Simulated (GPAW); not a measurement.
# Core-hole calculation of the Si K edge in SiOs (Pm-3m), part 3 of 3

How does the Si K edge of SiOs (Pm-3m) move when the bonds are compressed or stretched?

GPAW 26.7.0; X-ray absorption from dipole matrix elements to empty bands, plane-wave PAW LDA.

So far. Step 4 (Spectrum with XCH, Si atom 2): The total-energy difference is 1844.36 eV. One term is added: -14.86 eV, since the hole is spin-paired here and a spin-polarised one costs that much less in the free atom (computed apart). The photon energy is then 1829.50 eV. The tabulated edge of the element is 1839 eV. The functional leaves an error in such absolute values: in the free atom LDA prices this hole 7.8 eV below PBE (computed apart), and PBE is itself good to a few eV.

## 8. Spectrum with XCH, Si atom 2

Shorter bonds are expected to push antibonding states and scattering resonances up, and longer ones down; the cell is scaled to test that.

Changed against the first core-hole run: volume scale from 1 to 1.03.

File xas.py:

```python
import numpy as np
from ase import Atoms
from ase.parallel import parprint, paropen
from gpaw import GPAW, PW, FermiDirac, Mixer, MixerDif, setup_paths
from gpaw.test import gen
setup_paths.insert(0, '.')
gen('Si', name='fch1s', xcname='LDA', corehole=(1, 0, 1), write_xml=True)
from gpaw.mpi import world
world.barrier()

atoms = Atoms('Os8Si8',
    cell=[[5.93375582, 0, 0],
     [0, 5.93375582, 0],
     [0, 0, 5.93375582]],
    scaled_positions=[[0, 0, 0],
     [0, 0, 0.5],
     [0, 0.5, 0],
     [0.5, 0, 0],
     [0, 0.5, 0.5],
     [0.5, 0, 0.5],
     [0.5, 0.5, 0],
     [0.5, 0.5, 0.5],
     [0.25, 0.25, 0.25],
     [0.25, 0.25, 0.75],
     [0.25, 0.75, 0.25],
     [0.75, 0.25, 0.25],
     [0.25, 0.75, 0.75],
     [0.75, 0.25, 0.75],
     [0.75, 0.75, 0.25],
     [0.75, 0.75, 0.75]],
    pbc=True)
atoms.calc = calc = GPAW(legacy_gpaw=True, mode=PW(430), xc='LDA', setups={8: 'fch1s'},
    kpts={'size': (4, 4, 4), 'gamma': True}, occupations=FermiDirac(0.1),
    charge=-1, mixer=Mixer(0.1, 5, 50), maxiter=150,
    convergence={'density': 0.0001}, txt='scf.txt')
energy = atoms.get_potential_energy() + calc.get_reference_energy()
ef = calc.get_fermi_level()
out = dict(energy=energy, fermi=ef, forces=atoms.get_forces().tolist())
parprint(f'all-electron energy {energy:.4f} eV, Fermi level {ef:.4f} eV')
ev = np.array([[calc.get_eigenvalues(k, s) for k in range(len(calc.get_ibz_k_points()))] for s in range(calc.get_number_of_spins())])
out['homo'], out['lumo'], out['counts'] = ev[ev < ef].max(), ev[ev > ef].min(), sorted(set((ev < ef).sum((0, 2)).tolist()))
out['filled'] = (ev[:, 0] < ef).sum(1).tolist()

from ase.units import Ha
from gpaw.xas import dipole_matrix_elements
nb = int(calc.get_number_of_electrons() / 2) + 167
top, nb = nb, nb + 8 + nb // 12
nscf = calc.fixed_density(kpts={'size': (5, 5, 5), 'gamma': True}, nbands=nb,
    convergence={'bands': top, 'eigenstates': 1e-5}, maxiter=60, txt='nscf.txt')
cell = atoms.cell.array
ops = [cell.T @ U.T @ np.linalg.inv(cell.T) for U in nscf.wfs.kd.symmetry.op_scc]
E = np.arange(-6, 34, 0.1)
fwhm = np.interp(E, [4, 25], [0.9, 3.5])
Y, X, zero, highest = 0, 0, 1e9, 1e9
for spin in range(nscf.get_number_of_spins()):
    wfs = nscf.wfs
    A = dipole_matrix_elements(wfs.setups[8])
    eps = np.zeros((wfs.kd.nibzkpts, nb))
    d = np.zeros((3, A.shape[1], wfs.kd.nibzkpts, nb), complex)
    for kpt in wfs.kpt_u:
        if kpt.s == spin and 8 in kpt.P_ani:
            eps[kpt.k] = kpt.eps_n * Ha
            d[:, :, kpt.k] = (kpt.weight * wfs.nspins / 2) ** 0.5 * np.inner(A, kpt.P_ani[8])
    world.sum(eps)
    world.sum(d)
    T = np.einsum('amkn,bmkn->abkn', d, d.conj()).real
    T = sum(np.einsum('ai,ijkn,bj->abkn', R, T, R) for R in ops) / len(ops)
    empty = eps > ef
    zero, highest = min(zero, eps[empty].min()), min(highest, eps[:, top - 1].min())
    lines = [(eps, T, empty)] if spin == 0 else lines + [(eps, T, empty)]
for eps, T, empty in lines:
    f = np.einsum('aakn->akn', T).reshape(3, -1)
    x = eps.ravel() - zero
    w = np.interp(x, E, fwhm) / 2.35482
    g = np.exp(-0.5 * ((E[:, None] - x) / w) ** 2) / (w * (2 * np.pi) ** 0.5)
    Y = Y + (f * empty.ravel()) @ g.T
    X = X + (f * ~empty.ravel()) @ g.T
out.update(E=E.round(2).tolist(), xas=Y.tolist(), xes=X.tolist(), zero=zero, valid=highest - zero, nk=len(eps), nb=nb)
for i in range(0, len(E), 10):
    parprint(f'{E[i]:7.2f}', *(f'{v:10.3e}' for v in Y[:, i]))
import json
with paropen('out.json', 'w') as f:
    json.dump(out, f)
```

Run with:

```
$ OMP_NUM_THREADS=1 mpirun -n 2 gpaw python xas.py
```

Numbers of over 12 decimals in the logs are rounded to 6 here.

The log of the run:

```text
Input parameters:
  charge: -1
  convergence: {density: 0.0001}
  kpts: {gamma: True,
         size: (4, 4, 4)}
  maxiter: 150
  mixer: {backend: pulay,
          beta: 0.1,
          method: separate,
          nmaxold: 5,
          weight: 50}
  mode: {ecut: 430.0,
         name: pw}
  occupations: {fixmagmom: False,
                name: fermi-dirac,
                width: 0.1}
  setups: {8: fch1s}

Initialize ...

[...]
*p    :     0.468798
*d    :     0.000000
--------------------------------

Diagonalizing with gridspacing h=0.050

state   all-electron     PAW
-------------------------------
3s:      -0.832237    -0.832487
3p:      -0.531202    -0.531501
*d:                   -0.147046
*f:                   -0.019078
-------------------------------
all-electron energy -3810437.2387 eV, Fermi level 13.7022 eV
[...]
32.00  4.332e-06  4.332e-06  4.332e-06
  33.00  4.323e-06  4.323e-06  4.323e-06
[key lines of the parts left out:]
Converged after 20 iterations.
Dipole moment: (0.011581, 0.011581, 0.011581) |e|*Ang
Free energy:   -163.961303
Fermi level: 13.70220
```

Elapsed: 6.6 min, on 2 MPI ranks of Arm Neoverse V2, shared host; peak memory 0.62 GiB; 13 min of CPU time.

| E (eV) | first run | this run |
| --- | --- | --- |
| -2.0 | 0.00 | 0.00 |
| -1.0 | 0.00 | 0.00 |
| 0.0 | 0.40 | 0.37 |
| 1.0 | 1.63 | 1.61 |
| 2.0 | 1.37 | 1.42 |
| 3.0 | 1.26 | 1.27 |
| 4.0 | 1.91 | 1.99 |
| 5.0 | 1.96 | 2.00 |
| 6.0 | 1.72 | 1.77 |
| 7.0 | 1.13 | 1.01 |
| 8.0 | 0.60 | 0.60 |
| 9.0 | 0.85 | 0.88 |
| 10.0 | 1.02 | 1.02 |
| 11.0 | 0.94 | 0.93 |
| 12.0 | 0.94 | 0.94 |
| 13.0 | 0.86 | 0.84 |
| 14.0 | 0.76 | 0.77 |
| 15.0 | 0.71 | 0.71 |
| 16.0 | 0.62 | 0.61 |
| 17.0 | 0.54 | 0.52 |
| 18.0 | 0.43 | 0.40 |
| 19.0 | 0.31 | 0.29 |
| 20.0 | 0.25 | 0.26 |
| 21.0 | 0.31 | 0.36 |
| 22.0 | 0.48 | 0.57 |
| 23.0 | 0.73 | 0.81 |
| 24.0 | 0.94 | 0.99 |
| 25.0 | 1.05 | 1.06 |
| 26.0 | 1.05 | 1.03 |
| 27.0 | 0.98 | 0.96 |
| 28.0 | 0.92 | 0.90 |
| 29.0 | 0.88 | 0.85 |
| 30.0 | 0.83 | 0.80 |
| 31.0 | 0.78 | 0.76 |
| 32.0 | 0.76 | 0.76 |

The scaled spectrum changes by 5 % r.m.s. The highest intensity below 16 eV goes from 5.0 eV (1.96) to 4.9 eV (2.00).

The photon energy of the zero moves by -0.03 eV.

## 9. Supercell without a hole, the energy reference

The cell changes for the next run, so it gets a reference energy of its own.

The cell differs from the one that the last finished run ended in (a 5.934 → 5.991 Å, b 5.934 → 5.991 Å, c 5.934 → 5.991 Å).

File scf.py:

```python
import numpy as np
from ase import Atoms
from ase.parallel import parprint, paropen
from gpaw import GPAW, PW, FermiDirac, Mixer, MixerDif, setup_paths
from gpaw.test import gen
setup_paths.insert(0, '.')
gen('Si', name='nch1s', xcname='LDA', corehole=(1, 0, 0), write_xml=True)
from gpaw.mpi import world
world.barrier()

atoms = Atoms('Os8Si8',
    cell=[[5.99081467, 0, 0],
     [0, 5.99081467, 0],
     [0, 0, 5.99081467]],
    scaled_positions=[[0, 0, 0],
     [0, 0, 0.5],
     [0, 0.5, 0],
     [0.5, 0, 0],
     [0, 0.5, 0.5],
     [0.5, 0, 0.5],
     [0.5, 0.5, 0],
     [0.5, 0.5, 0.5],
     [0.25, 0.25, 0.25],
     [0.25, 0.25, 0.75],
     [0.25, 0.75, 0.25],
     [0.75, 0.25, 0.25],
     [0.25, 0.75, 0.75],
     [0.75, 0.25, 0.75],
     [0.75, 0.75, 0.25],
     [0.75, 0.75, 0.75]],
    pbc=True)
atoms.calc = calc = GPAW(legacy_gpaw=True, mode=PW(430), xc='LDA', setups={8: 'nch1s'},
    kpts={'size': (4, 4, 4), 'gamma': True}, occupations=FermiDirac(0.1),
    charge=0, mixer=Mixer(0.1, 5, 50), maxiter=150,
    convergence={'density': 0.0001}, txt='scf.txt')
energy = atoms.get_potential_energy() + calc.get_reference_energy()
ef = calc.get_fermi_level()
out = dict(energy=energy, fermi=ef, forces=atoms.get_forces().tolist())
parprint(f'all-electron energy {energy:.4f} eV, Fermi level {ef:.4f} eV')
ev = np.array([[calc.get_eigenvalues(k, s) for k in range(len(calc.get_ibz_k_points()))] for s in range(calc.get_number_of_spins())])
out['homo'], out['lumo'], out['counts'] = ev[ev < ef].max(), ev[ev > ef].min(), sorted(set((ev < ef).sum((0, 2)).tolist()))
out['filled'] = (ev[:, 0] < ef).sum(1).tolist()
import json
with paropen('out.json', 'w') as f:
    json.dump(out, f)
```

Run with:

```
$ OMP_NUM_THREADS=1 mpirun -n 2 gpaw python scf.py
```

The log of the run:

```text
Input parameters:
  convergence: {density: 0.0001}
  kpts: {gamma: True,
         size: (4, 4, 4)}
  maxiter: 150
  mixer: {backend: pulay,
          beta: 0.1,
          method: separate,
          nmaxold: 5,
          weight: 50}
  mode: {ecut: 430.0,
         name: pw}
  occupations: {fixmagmom: False,
                name: fermi-dirac,
                width: 0.1}
  setups: {8: nch1s}

Initialize ...

[...]
3s(2) :    -0.399754     1.114161
*s    :     0.600246
3p(2) :    -0.152955     1.005401
*p    :     0.847045
*d    :     0.000000
--------------------------------

Diagonalizing with gridspacing h=0.050

state   all-electron     PAW
-------------------------------
3s:      -0.399754    -0.399911
3p:      -0.152955    -0.153089
*d:                    0.032715
*f:                    0.069217
-------------------------------
all-electron energy -3812280.8776 eV, Fermi level 13.0430 eV
[key lines of the parts left out:]
Converged after 19 iterations.
Dipole moment: (0.000019, 0.000019, 0.000019) |e|*Ang
Free energy:   -154.017943
Fermi level: 13.04303
```

It took 89 s on 2 MPI ranks; peak memory 0.33 GiB; 2.9 min of CPU time.

Reference energy: -3812280.878 eV with the cores included.

## 10. Spectrum with XCH, Si atom 2

Shorter bonds are expected to push antibonding states and scattering resonances up, and longer ones down; the cell is scaled to test that.

Changed against the first core-hole run: volume scale from 1 to 1.06.

Edit xas.py of step 8 so:

```diff
@@ -11,5 +11,5 @@
 atoms = Atoms('Os8Si8',
-    cell=[[5.93375582, 0, 0],
-     [0, 5.93375582, 0],
-     [0, 0, 5.93375582]],
+    cell=[[5.99081467, 0, 0],
+     [0, 5.99081467, 0],
+     [0, 0, 5.99081467]],
     scaled_positions=[[0, 0, 0],
@@ -45,3 +45,3 @@
 from gpaw.xas import dipole_matrix_elements
-nb = int(calc.get_number_of_electrons() / 2) + 167
+nb = int(calc.get_number_of_electrons() / 2) + 171
 top, nb = nb, nb + 8 + nb // 12
```

Run with:

```
$ OMP_NUM_THREADS=1 mpirun -n 2 gpaw python xas.py
```

The log of the run:

```text
Input parameters:
  charge: -1
  convergence: {density: 0.0001}
  kpts: {gamma: True,
         size: (4, 4, 4)}
  maxiter: 150
  mixer: {backend: pulay,
          beta: 0.1,
          method: separate,
          nmaxold: 5,
          weight: 50}
  mode: {ecut: 430.0,
         name: pw}
  occupations: {fixmagmom: False,
                name: fermi-dirac,
                width: 0.1}
  setups: {8: fch1s}

Initialize ...

[...]
*p    :     0.468798
*d    :     0.000000
--------------------------------

Diagonalizing with gridspacing h=0.050

state   all-electron     PAW
-------------------------------
3s:      -0.832237    -0.832487
3p:      -0.531202    -0.531501
*d:                   -0.147046
*f:                   -0.019078
-------------------------------
all-electron energy -3810436.5810 eV, Fermi level 13.1640 eV
[...]
32.00  4.356e-06  4.356e-06  4.356e-06
  33.00  4.330e-06  4.330e-06  4.330e-06
[key lines of the parts left out:]
Converged after 18 iterations.
Dipole moment: (0.012217, 0.012217, 0.012217) |e|*Ang
Free energy:   -163.304693
Fermi level: 13.16397
```

Run time: 6.8 min. Hardware: 2 MPI ranks; peak memory 0.63 GiB; 14 min of CPU time.

| E (eV) | first run | this run |
| --- | --- | --- |
| -2.0 | 0.00 | 0.00 |
| -1.0 | 0.00 | 0.01 |
| 0.0 | 0.40 | 0.47 |
| 1.0 | 1.63 | 1.74 |
| 2.0 | 1.37 | 1.52 |
| 3.0 | 1.26 | 1.37 |
| 4.0 | 1.91 | 2.03 |
| 5.0 | 1.96 | 2.03 |
| 6.0 | 1.72 | 1.70 |
| 7.0 | 1.13 | 0.74 |
| 8.0 | 0.60 | 0.64 |
| 9.0 | 0.85 | 0.96 |
| 10.0 | 1.02 | 1.00 |
| 11.0 | 0.94 | 0.93 |
| 12.0 | 0.94 | 0.92 |
| 13.0 | 0.86 | 0.82 |
| 14.0 | 0.76 | 0.77 |
| 15.0 | 0.71 | 0.68 |
| 16.0 | 0.62 | 0.57 |
| 17.0 | 0.54 | 0.48 |
| 18.0 | 0.43 | 0.35 |
| 19.0 | 0.31 | 0.27 |
| 20.0 | 0.25 | 0.30 |
| 21.0 | 0.31 | 0.46 |
| 22.0 | 0.48 | 0.70 |
| 23.0 | 0.73 | 0.92 |
| 24.0 | 0.94 | 1.05 |
| 25.0 | 1.05 | 1.06 |
| 26.0 | 1.05 | 1.00 |
| 27.0 | 0.98 | 0.93 |
| 28.0 | 0.92 | 0.86 |
| 29.0 | 0.88 | 0.80 |
| 30.0 | 0.83 | 0.76 |
| 31.0 | 0.78 | 0.76 |
| 32.0 | 0.76 | 0.77 |

Against the first run the r.m.s. difference is 14 %. The highest intensity below 16 eV goes from 5.0 eV (1.96) to 4.7 eV (2.06).

The photon energy of the zero moves by -0.06 eV.

## 11. The volumes side by side

| volume | nearest distance (Å) | shift of the zero (eV) | maximum 1 (eV above own zero) | maximum 2 (eV above own zero) | maximum 3 (eV above own zero) | maximum 4 (eV above own zero) |
| --- | --- | --- | --- | --- | --- | --- |
| 0.91 | 2.465 | +0.12 | 1.2 | 2.8 | 4.7 | 10.4 |
| 1 | 2.544 | +0.00 | 1.2 | 2.5 | 5.0 | 10.1 |
| 1.03 | 2.569 | -0.03 | 1.2 | 2.4 | 4.9 | 9.9 |
| 1.06 | 2.594 | -0.06 | 1.1 | 2.2 | 4.7 | 9.6 |

The curves, each shifted by its zero's change so that they share one photon-energy axis, counted from the zero at V × 1:

| E (eV) | V × 0.91 | V × 1 | V × 1.03 | V × 1.06 |
| --- | --- | --- | --- | --- |
| -2.0 | 0.00 | 0.00 | 0.00 | 0.00 |
| -1.0 | 0.00 | 0.00 | 0.00 | 0.01 |
| 0.0 | 0.25 | 0.40 | 0.40 | 0.53 |
| 1.0 | 1.54 | 1.63 | 1.64 | 1.75 |
| 2.0 | 1.35 | 1.37 | 1.43 | 1.53 |
| 3.0 | 1.30 | 1.26 | 1.27 | 1.42 |
| 4.0 | 1.44 | 1.91 | 1.99 | 2.03 |
| 5.0 | 1.84 | 1.96 | 2.00 | 2.01 |
| 6.0 | 1.61 | 1.72 | 1.76 | 1.65 |
| 7.0 | 1.42 | 1.13 | 0.98 | 0.71 |
| 8.0 | 0.87 | 0.60 | 0.60 | 0.66 |
| 9.0 | 0.73 | 0.85 | 0.89 | 0.97 |
| 10.0 | 0.98 | 1.02 | 1.02 | 1.00 |
| 11.0 | 0.98 | 0.94 | 0.93 | 0.93 |
| 12.0 | 0.92 | 0.94 | 0.93 | 0.91 |
| 13.0 | 0.91 | 0.86 | 0.84 | 0.81 |
| 14.0 | 0.83 | 0.76 | 0.77 | 0.77 |
| 15.0 | 0.70 | 0.71 | 0.71 | 0.67 |
| 16.0 | 0.64 | 0.62 | 0.60 | 0.57 |
| 17.0 | 0.60 | 0.54 | 0.51 | 0.47 |
| 18.0 | 0.52 | 0.43 | 0.39 | 0.34 |
| 19.0 | 0.41 | 0.31 | 0.29 | 0.27 |
| 20.0 | 0.30 | 0.25 | 0.26 | 0.31 |
| 21.0 | 0.23 | 0.31 | 0.37 | 0.48 |
| 22.0 | 0.26 | 0.48 | 0.58 | 0.72 |
| 23.0 | 0.40 | 0.73 | 0.82 | 0.93 |
| 24.0 | 0.63 | 0.94 | 0.99 | 1.05 |
| 25.0 | 0.88 | 1.05 | 1.06 | 1.06 |
| 26.0 | 1.05 | 1.05 | 1.03 | 0.99 |
| 27.0 | 1.06 | 0.98 | 0.96 | 0.92 |
| 28.0 | 0.98 | 0.92 | 0.90 | 0.86 |
| 29.0 | 0.90 | 0.88 | 0.85 | 0.80 |
| 30.0 | 0.88 | 0.83 | 0.79 | 0.76 |
| 31.0 | 0.89 | 0.78 | 0.76 | 0.76 |
| 32.0 | 0.86 | 0.76 | 0.76 | 0.77 |

## 12. What came out

```json
{
  "absorber and edge": "Si K, atom 2 of the ground-state input (counted from 1)",
  "surroundings": "8 Os at 2.54 Å and 6 Si at 2.94 Å (cube and octahedron, as in bcc, site symmetry m-3m)",
  "highest intensity below 16 eV": "5.0 eV above the zero, height 1.96",
  "photon energy of the zero, with the added terms": "1829.5 eV (raw 1844.4 eV; LDA puts this hole about 8 eV below PBE, itself good to a few eV)"
}
```

What this shows: From V × 0.91 to V × 1.06 the nearest distance grows by 0.129 Å and the zero moves by -0.18 eV. Above their own zero, the maxima move from 1.2 to 1.1 eV, from 2.8 to 2.2 eV, from 4.7 to 4.7 eV and from 10.4 to 9.6 eV. The meshes differ between volumes, which adds to the changes. The Si K edge of atom 2, with 8 Os at 2.54 Å and 6 Si at 2.94 Å (cube and octahedron, as in bcc, site symmetry m-3m), has its highest intensity of the first 16 eV at 5.0 eV above the zero, near 1834 eV in photon energy (LDA puts this hole about 8 eV below PBE, itself good to a few eV), 2.0 times the mean level of the first 20 eV (Gaussian full width 0.9 eV up to 4 eV, rising linearly to 3.5 eV at 25 eV). The holes are only 5.9 Å apart, so the shape is probably not converged with cell size; no larger cell was run here. The structure is a computed Materials Project entry and may be a hypothetical form.

[Banner, clock and machine lines of the logs are left out without a mark of their own.]

[Logs are printed without paths, hosts, clocks, repeated set-up lines and the standing remarks that a program may print on its own settings, such as how far it seeks lower states.]

[Hosts, paths, dates, database ids (printed as entryN), source tags and the programs' standing remarks are cut or masked in the printed files.]

[Lists of maxima count a maximum above −3 eV only where it reaches 4 % of the highest in the window and stands out from its surroundings by 2 % of it (1.5 % where it reaches 55 %); shoulders and weaker maxima are passed over, and of the rest the first, up to two pre-edge ones and the few strongest are named.]
